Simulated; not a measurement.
G0W0 rungs for SnS2 (P6_3mc).

```
Sn S
1.0
     3.67585    0.00000    0.00000
    -1.83792    3.18338    0.00000
     0.00000    0.00000   12.33895
Sn S
2 4
Direct
  0.33333 0.66667 0.62501
  0.66667 0.33333 0.12501
  0.66667 0.33333 0.74340
  0.33333 0.66667 0.24340
  0.00000 0.00000 0.00659
  0.00000 0.00000 0.50659
```

The cell and positions are those that the Materials Project relaxed with its own functionals (PBE, PBE+U or r2SCAN), kept fixed. This is not the form that SnS2 usually takes at ambient conditions.

Runs so far (start LDA, PAW set soft_1 files, 6×6×2 mesh). Times are wall times on 1 × NVIDIA H100 80GB HBM3 (shared by 3 runs) with 4 threads of AMD EPYC 7R13 (Zen 3), shared host, good to a factor of about two.

| bands summed | cutoff (eV) | gap on the mesh (eV) | time |
| --- | --- | --- | --- |
| 201 | 66 | 2.101 | 18 s |
| 523 | 132 | 2.150 | 30 s |

Question: What should the next rung give, with 1095 bands and screening to 220 eV, and where is the limit?

The error falls about as one over the bands when the cutoff rises with them. A line through the two highest rungs given predicts 2.166 eV; the run gave 2.169 eV, close to it. The two highest rungs put the limit near 2.186 eV, the pair below near 2.181 eV; their difference is a rough measure of what is unsettled in bands and cutoff; the mesh is a separate error.

Gaps are over the mesh's points; an edge off the mesh would be missed. Limits: not at the basis limit; no spin-orbit coupling.

[Paths, hosts, dates, memory and timing lines, banners, echoed tables and standing remarks are left out of the program output.]

[Logs are printed without paths, hosts, clocks, repeated set-up lines and the standing remarks that a program may print on its own settings, such as how far it seeks lower states.]

[Runs of the session that timed out or met a known fault of the program may be left out.]

[Cells called generated may have been cut or substituted from an entry of the Crystallography Open Database or the Materials Project.]

[Hosts, paths, dates, database ids (printed as entryN), source tags and the programs' standing remarks are cut or masked in the printed files.]
